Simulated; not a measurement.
**Formation energy and levels of the substitutional impurity C_O in Li3VO4 (Pmn2_1)**

Wanted: the transition levels of a substitutional impurity in Li3VO4 (Pmn2_1), from a cell of 64 host atoms with 1 O taken out and 1 C put in.

Calculated with an electronic-structure code; place-levels on PBEsol runs: charge-transition levels and formation energies with image-charge correction and potential alignment at the atomic sites.

## (1) Starting point

The cell holds 64 atoms: 24 Li, 8 V, 31 O and 1 C. Its edges and angles: a = 9.648 Å, b = 9.648 Å, c = 9.648 Å, α = 98.7°, β = 111.7°, γ = 118.7°. It derives from Li3VO4 (space group Pmn2_1). Nearest the centre at fractional (0.645, 0.668, 0.702): C52 at 0.00 Å, V32 at 1.72 Å, Li10 at 1.96 Å, Li16 at 1.98 Å, Li24 at 1.98 Å, O61 at 2.77 Å, O56 at 2.82 Å, O47 at 2.83 Å.

The host's dielectric constants go in as inputs: (3.25, 3.13, 3.33) for the electrons alone, (6.65, 6.29, 7.70) with the ions, computed on the host (DFPT, PBEsol).

The cell's shortest repeat is 9.6 Å.

## (2) Charge states

A transition level is the Fermi level at which two charge states cost the same, so each charge needs its own total energy, at its own relaxed structure.

Each atom starts 0.05 Å or so off its site in a random direction. Forces are taken at the zone centre alone. The cell holds 2 electrons more than the neutral one, with a uniform background that keeps it neutral on the whole.

One state's input; the others differ in charge, spin, start and seed, and in occupations where the table says so.

Input file qm2.relax/input.yaml:

```yaml
crystal:
  lattice:
    - [-6.28601233, 5.41796059, 4.92165774]
    - [6.28601233, -5.41796059, 4.92165774]
    - [6.28601233, 5.41796059, -4.92165774]
  atoms:
    - { symbol: Li, position: [0.33914451, 0.12883346, 0.45779917] }
    - { symbol: Li, position: [0.33914451, 0.62883346, 0.95779917] }
[... 2 atom lines left out ...]
    - { symbol: Li, position: [0.4210343, 0.38134534, 0.29220083] }
[... 4 atom lines left out ...]
    - { symbol: Li, position: [0.4210343, 0.62883346, 0.53968896] }
[... 1 atom line left out ...]
    - { symbol: Li, position: [0.9210343, 0.62883346, 0.03968896] }
    - { symbol: Li, position: [0.33914451, 0.38134534, 0.71031104] }
[... 2 atom lines left out ...]
    - { symbol: Li, position: [0.83914451, 0.88134534, 0.71031104] }
[... 7 atom lines left out ...]
    - { symbol: Li, position: [0.6720569, 0.75533769, 0.91671921] }
[... 7 atom lines left out ...]
    - { symbol: V, position: [0.66558458, 0.5005266, 0.66505798] }
[... 5 atom lines left out ...]
    - { symbol: O, position: [0.41314872, 0.82682813, 0.58632059] }
[... 1 atom line left out ...]
    - { symbol: O, position: [0.91314872, 0.82682813, 0.08632059] }
    - { symbol: O, position: [0.2151926, 0.44284594, 0.5475334] }
[... 2 atom lines left out ...]
    - { symbol: O, position: [0.7151926, 0.94284594, 0.5475334] }
[... 2 atom lines left out ...]
    - { symbol: O, position: [0.64531253, 0.44284594, 0.47765333] }
    - { symbol: O, position: [0.64531253, 0.94284594, 0.97765333] }
[... 3 atom lines left out ...]
    - { symbol: O, position: [0.64531253, 0.6676592, 0.7024666] }
[... 1 atom line left out ...]
    - { symbol: O, position: [0.37002559, 0.55452164, 0.31550395] }
[... 1 atom line left out ...]
    - { symbol: O, position: [0.87002559, 0.55452164, 0.81550395] }
[... 1 atom line left out ...]
    - { symbol: O, position: [0.48901769, 0.55452164, 0.93449605] }
    - { symbol: O, position: [0.98901769, 0.05452164, 0.93449605] }
[... 1 atom line left out ...]
    - { symbol: O, position: [0.49050753, 0.32682813, 0.66367941] }
[... 2 atom lines left out ...]
    - { symbol: O, position: [0.99050753, 0.82682813, 0.66367941] }
  supercell: [1, 1, 1]
  defects: [{ substitution: { at: 51, symbol: C } }]
total_charge: -2
basis:
  ecutwfc: 420
  xc_grid: 2
hamiltonian:
  xc: pbesol
kpoints:
  mp_grid: { grid: [1, 1, 1] }
scf:
  occupations: { method: fixed }
  max_iter: 80
output:
  forces: true
  charged_corrections: { epsilon: [3.25, 3.13, 3.33], static_epsilon: [6.65, 6.29, 7.7] }
relax:
  f_tol: 0.02
  max_steps: 80
  random_displacement: { amplitude: 0.05, seed: 8666 }
checkpoint:
  write: "../qm2.relax.run"
  compress: false
  write_wavefunctions: true
  write_every: 100000
```

Run with:

```
$ dft run input.yaml --threads 2 --pin off --max-ram 3768MiB --backend cpu --events-out ev --progress --plain --runs-dir out
```

The run of this state that the levels use, under PBEsol:

Input file qm2.point/input.yaml:

```yaml
crystal:
  checkpoint: "../qm2.relax.run"
  host: checkpoint
total_charge: -2
basis:
  ecutwfc: 420
  xc_grid: 2
hamiltonian:
  xc: pbesol
kpoints:
  mp_grid: { grid: [1, 1, 1] }
scf:
  occupations: { method: fermi_dirac, width: 0.01 }
  max_iter: 80
output:
  forces: true
  eigenvalues: true
  charged_corrections:
    epsilon: [3.25, 3.13, 3.33]
    static_epsilon: [6.65, 6.29, 7.7]
    defect_position: [0.645462, 0.66861, 0.702971]
  eigenstates: { localisation: true }
  populations: true
checkpoint:
  read: "../qm2.relax.run"
  write: "../qm2.point.run"
  compress: false
  write_wavefunctions: false
  write_every: 100000
```

Relaxations under PBEsol at the zone centre alone; times on 2 threads of Arm Neoverse V1, shared host:

```
charge  moment (μB)  occupations        outcome  steps  largest displacement against the far atoms (Å)     time
    −2            0        fixed      converged      9                                            0.55     76 s
    −1            1        fixed      converged      9                                            0.36  3.3 min
     0            0        fixed  not converged      -                                               -     36 s
     0            0  fermi-dirac      converged      7                                            0.23  2.3 min
     0            2        fixed      converged      6                                            0.23  1.8 min
```

Single points under PBEsol at the zone centre alone; times on 2 threads of Arm Neoverse V1, shared host:

```
charge  moment (μB)  occupations    outcome   time
    −2            0  fermi-dirac  converged  6.6 s
    −1            1  fermi-dirac  converged   28 s
     0            0  fermi-dirac  converged  9.3 s
     0            2  fermi-dirac  converged   30 s
```

Distances (Å) from C52 to the nearest atoms after relaxation with PBEsol:

```
charge  moment (μB)      1.       2.       3.       4.       5.       6.
    −2            0  V 1.72  Li 2.00  Li 2.02  Li 2.06  Li 2.26   O 2.79
    −1            1  V 1.79  Li 2.07  Li 2.08  Li 2.10  Li 2.53   O 2.85
     0            0  V 1.86  Li 2.13  Li 2.14  Li 2.26   O 2.77  Li 2.82
     0            2  V 1.89  Li 2.14  Li 2.14  Li 2.20   O 2.82   O 2.87
```

## (3) Levels against the band edges, PBEsol

A charged cell interacts with its images and the background, and its potential has another zero than the host's. place-levels removes the first by a point-charge model, screened by the static dielectric constant since the ions have relaxed around the charge, and the second by comparing potentials at atoms far from the defect.

The host is a run of the defect-free crystal in the same cutoffs, grids and k-points, so that basis and sampling errors cancel in part in the differences. Chemical potentials are energies per atom of O (O2 molecule) and C (diamond), run with the same functional and cutoff. Carbon is taken as diamond, which semilocal functionals can put about 0.1 eV an atom over graphite.

Input file levels.point.yaml:

```yaml
host:
  run: host.point.run
states: [qm2.point.run, qm1_M1.point.run, q0.point.run, q0_M2.point.run]
geometry_from:
  qm2.point.run: qm2.relax.run
  qm1_M1.point.run: qm1_M1.relax.run
  q0.point.run: q0.relax_smeared.run
  q0_M2.point.run: q0_M2.relax.run
  host.point.run: host.relax.run
chemical_potentials:
  O:
    energy: -558.282649
    dataset: "<sha256 of the dataset>"
  C:
    energy: -246.667945
    dataset: <sha256 of the dataset>
```

Run with:

```
$ dft place-levels levels.point.yaml -- --threads 2 --pin off --max-ram 3768MiB
```

Numbers of over 12 decimals in the logs are rounded to 6 here.

The log of the run:

```text
[... repeated set-up lines and file paths are left out, and long positions are rounded to six places ...]
(0/-1) 2.952 eV above the valence edge, 1.166 eV under the conduction edge
(-1/-2) 3.911 eV above the valence edge, 0.207 eV under the conduction edge
formation energy of charge 0: +8.852 eV with the Fermi level at the valence edge
formation energy of charge -1: +11.804 eV with the Fermi level at the valence edge
formation energy of charge -2: +15.716 eV with the Fermi level at the valence edge
  edges by pbesol, gap 4.119 eV; the host is sampled to repeats of 9.65 Å
  the defect's cells are sampled to repeats of 9.65 Å, like sampling
  charge 0: +0.000 eV for its dipole among its images, +0.000 omitted
  charge -1: -45646.8080 eV with its correction of +0.308 eV, at epsilon [6.65, 6.29, 7.7], aligned at sites: +0.0376 eV, mean over 22 atomic sites at or beyond 4.82 Å from the host's site at [0.6454, 0.6677, 0.7025] by the defect at [0.6455, 0.6686, 0.7030], [...]
  charge -2: -45639.8570 eV with its correction of +1.262 eV, at epsilon [6.65, 6.29, 7.7], aligned at sites: +0.0601 eV, mean over 22 atomic sites at or beyond 4.82 Å from the host's site at [0.6454, 0.6677, 0.7025] by the defect at [0.6455, 0.6686, 0.7030], [...]
  charge 0: states[2] (q0.point.run) stands 0.732 eV higher, with a moment of 0.00 μB against 2.00
  states[2] (q0.point.run): levels filled in part (TS 0.027 eV): its energy is of no whole electron's
  of the host: its band edges are its mesh's, and a band can turn off it. A run with kpoints.band_path: { path: [VBM, CBM], npoints: 1 } finds the zone's; [...]
  of states[3] (q0_M2.point.run): its only k-point is the zone centre, where a defect's energies can be off by tenths of an eV or more: see "From the zone centre to a mesh" in the quickstart; [...]
  of states[1] (qm1_M1.point.run): how wide its charge is, is not read beside other atoms or cores, and a band state would take no correction. [...]
  of states[0] (qm2.point.run): how wide its charge is, is not read beside other atoms or cores, and a band state would take no correction. [...]
  of states[2] (q0.point.run): its only k-point is the zone centre, where a defect's energies can be off by tenths of an eV or more: see "From the zone centre to a mesh" in the quickstart; [...]
```

Wall time 0.34 s (2 threads of Arm Neoverse V1, shared host).

Under PBEsol the gap is 4.12 eV, (0/−1) 2.95, (−1/−2) 3.91 eV.

Levels between the charges placed, in eV above the valence top:

```
        gap (eV)  (0/−1)  (−1/−2)
PBEsol      4.12    2.95     3.91
```

Corrections by state:

```
charge  moment (μB)  image terms and alignment (eV)  band filling (eV)                               ε used  over the lowest of its charge, as the program ranks them, band filling apart (eV)
     0          2.0                           0.000                  -                                    -                                                                              0.000
    −1          1.0                           0.308                  -  principal values (6.29, 6.65, 7.70)                                                                              0.000
    −2          0.0                           1.262                  -  principal values (6.29, 6.65, 7.70)                                                                              0.000
     0          0.0                           0.000                  -                                    -                                                                              0.732
```

From the program's caveats on the states, each cut to its opening words:

- charge 0 (2 μB), −1 (1 μB), −2, 0: its only k-point is the zone centre, where a defect's energies can be off by tenths of an eV or more
- charge 0 (2 μB): its displacements don't fall off away from the defect: farther atoms stand 0.014 Å off the host's places
- charge 0 (2 μB), −1 (1 μB): flagged: stability check not made
- charge −1 (1 μB), −2: how wide its charge is, is not read beside other atoms or cores, and a band state would take no correction
- charge −1 (1 μB): the far atoms show a dipole or second moment of the defect's charge, for which the correction takes or leaves out 0.068 eV: further moments aren't read, and [...]
- charge −2: the far atoms show a dipole or second moment of the defect's charge, for which the correction takes or leaves out 0.113 eV: further moments aren't read, and [...]
- charge 0: its displacements don't fall off away from the defect: farther atoms stand 0.015 Å off the host's places

Chemical potentials of the elements' reference phases, run alike. Formation energies (elemental references), with the Fermi level at the valence top and at the conduction bottom (gap 4.12 eV):

```
charge  at valence top (eV)  at conduction bottom (eV)  correction included (eV)
     0                 8.85                       8.85                      0.00
    −1                11.80                       7.69                      0.31
    −2                15.72                       7.48                      1.26
```

(Fermi level (eV), lowest formation energy (eV)): (0.00, 8.85), (0.37, 8.85), (0.75, 8.85), (1.12, 8.85), (1.50, 8.85), (1.87, 8.85), (2.25, 8.85), (2.62, 8.85), (3.00, 8.81), (3.37, 8.43), (3.74, 8.06), (4.12, 7.48)

## (4) place-levels, r2SCAN

r2SCAN on the same structure is run to see how far the result rests on the functional, though not on the errors that semilocal functionals share.

qm2.r2scan/input.yaml, as its differences from qm2.point/input.yaml of step 2:

```diff
@@ -5,6 +5,6 @@
 basis:
-  ecutwfc: 420
+  ecutwfc: 500
   xc_grid: 2
 hamiltonian:
-  xc: pbesol
+  xc: r2scan
 kpoints:
@@ -24,4 +24,3 @@
 checkpoint:
-  read: "../qm2.relax.run"
-  write: "../qm2.point.run"
+  write: "../qm2.r2scan.run"
   compress: false
```

It took 36 s on 2 threads; peak memory 1.1 GiB; 71 s of CPU time.

Input file levels.r2scan.yaml:

```yaml
host:
  run: host.r2scan.run
states: [qm2.r2scan.run, qm1_M1.r2scan.run, q0.r2scan.run, q0_M2.r2scan.run]
geometry_from:
  qm2.r2scan.run: qm2.relax.run
  qm1_M1.r2scan.run: qm1_M1.relax.run
  q0.r2scan.run: q0.relax_smeared.run
  q0_M2.r2scan.run: q0_M2.relax.run
  host.r2scan.run: host.relax.run
chemical_potentials:
  O:
    energy: -565.983079
    dataset: "<sha256 of the dataset>"
  C:
    energy: -251.555749
    dataset: <sha256 of the dataset>
```

Run with:

```
$ dft place-levels levels.r2scan.yaml -- --threads 2 --pin off --max-ram 3768MiB
```

The log of the run:

```text
(0/-1) 3.366 eV above the valence edge, 1.144 eV under the conduction edge
(-1/-2) 4.432 eV above the valence edge, 0.078 eV under the conduction edge
formation energy of charge 0: +8.567 eV with the Fermi level at the valence edge
formation energy of charge -1: +11.933 eV with the Fermi level at the valence edge
formation energy of charge -2: +16.365 eV with the Fermi level at the valence edge
  edges by r2scan, gap 4.510 eV; the host is sampled to repeats of 9.65 Å
[... the lines on each state left out ...]
```

The job ended after 0.37 s (2 threads).

Under r2SCAN the gap is 4.51 eV, (0/−1) 3.37, (−1/−2) 4.43 eV; the stage before (PBEsol) gave a gap of 4.12 eV and levels within 0.52 eV of these.

## (5) A changed set-up

A choice is tested by changing it alone.

levels.try1.yaml is levels.point.yaml with these lines changed:

```diff
+epsilon: 4.3
+static_epsilon: 9.12
```

Run with:

```
$ dft place-levels levels.try1.yaml -- --threads 2 --pin off --max-ram 3768MiB
```

The log of the run:

```text
(0/-1) 2.913 eV above the valence edge, 1.206 eV under the conduction edge
(-1/-2) 3.724 eV above the valence edge, 0.395 eV under the conduction edge
formation energy of charge 0: +8.852 eV with the Fermi level at the valence edge
formation energy of charge -1: +11.765 eV with the Fermi level at the valence edge
formation energy of charge -2: +15.489 eV with the Fermi level at the valence edge
  edges by pbesol, gap 4.119 eV; the host is sampled to repeats of 9.65 Å
[... the lines on each state left out ...]
```

Run time: 0.34 s. Hardware: 2 threads of Arm Neoverse V1, shared host.

The change: single dielectric constants in place of the tensors, a third over their means.

Levels in eV above the valence top; the changed ones are not the defect's:

```
           gap (eV)  (0/−1)  (−1/−2)
  changed      4.12    2.91     3.72
as set up      4.12    2.95     3.91
```

The largest shift is 0.19 eV.

## (6) Side by side

Levels between neighbouring charges, in eV above each run's own valence top:

```
                                                gap (eV)  (0/−1)  (−1/−2)  CPU time a state at this stage (restarts are quicker than cold starts)
                     PBEsol, zone centre alone      4.12    2.95     3.91                                                                    36 s
r2SCAN on PBEsol structures, zone centre alone      4.51    3.37     4.43                                                                 3.1 min
```

## (7) What came out

```yaml
gap_of_the_host: 4.12 eV (PBEsol)
level_0_minus_1: 2.95 eV above the valence top
level_minus_1_minus_2: 3.91 eV above the valence top
lowest_of_the_charges_placed_just_above_the_valence_top_0p02_ev: 0
lowest_of_the_charges_placed_just_below_the_conduction_bottom_0p02_ev: −2
lowest_formation_energy_at_mid_gap_of_the_charges_run_elemental_references: 8.85 eV
```

What this shows: Of the charges placed (−2, −1 and 0), the lowest changes at 2.95 eV (0/−1) and 3.91 eV (−1/−2) above the valence top, in a gap of 4.12 eV. (−1/−2) lies nearer to a band edge than the share of the finite-size correction in it (0.95 eV), and that correction holds for a localised charge alone. Charges above 0 and below −2 were not placed, so these runs say nothing of levels that involve them. States placed: 0 at 2 μB and 0 μB; −1 at 1 μB; −2 at 0 μB. Other spin states or structures, where not listed, weren't placed. C is taken at its element; compounds, which aren't counted here, bound the chemical potentials and would shift these formation energies. The host's edges are those of its k-mesh, which holds the zone centre of the supercell; an edge off that mesh would narrow the gap. Charge −2 ran without spin polarisation alone, with filled and empty levels under 1 eV apart; a triplet, if lower, would move its levels. What this leaves open: sampling at the zone centre alone can move energies of charged and open-shell states by tenths of an eV or more in cells of this size; PBEsol makes the gap too small and tends to spread out bound carriers; where a gas molecule sets a chemical potential or the host's formation energy, its binding is uncorrected.

[Logs are printed without paths, hosts, clocks, repeated set-up lines and the standing remarks that a program may print on its own settings, such as how far it seeks lower states.]

[Hosts, paths, dates, database ids (printed as entryN), source tags and the programs' standing remarks are cut or masked in the printed files.]

[Where a table of states has a column of steps, it counts the stored structures, which are thinned; the runs took as many ionic steps or more.]

[A defect's name tells the site on which it was built; relaxed atoms can leave that site.]

[For some hosts the program warned that the k-mesh of the response run may be too coarse for force constants and the static dielectric constant; such warnings are not shown here.]
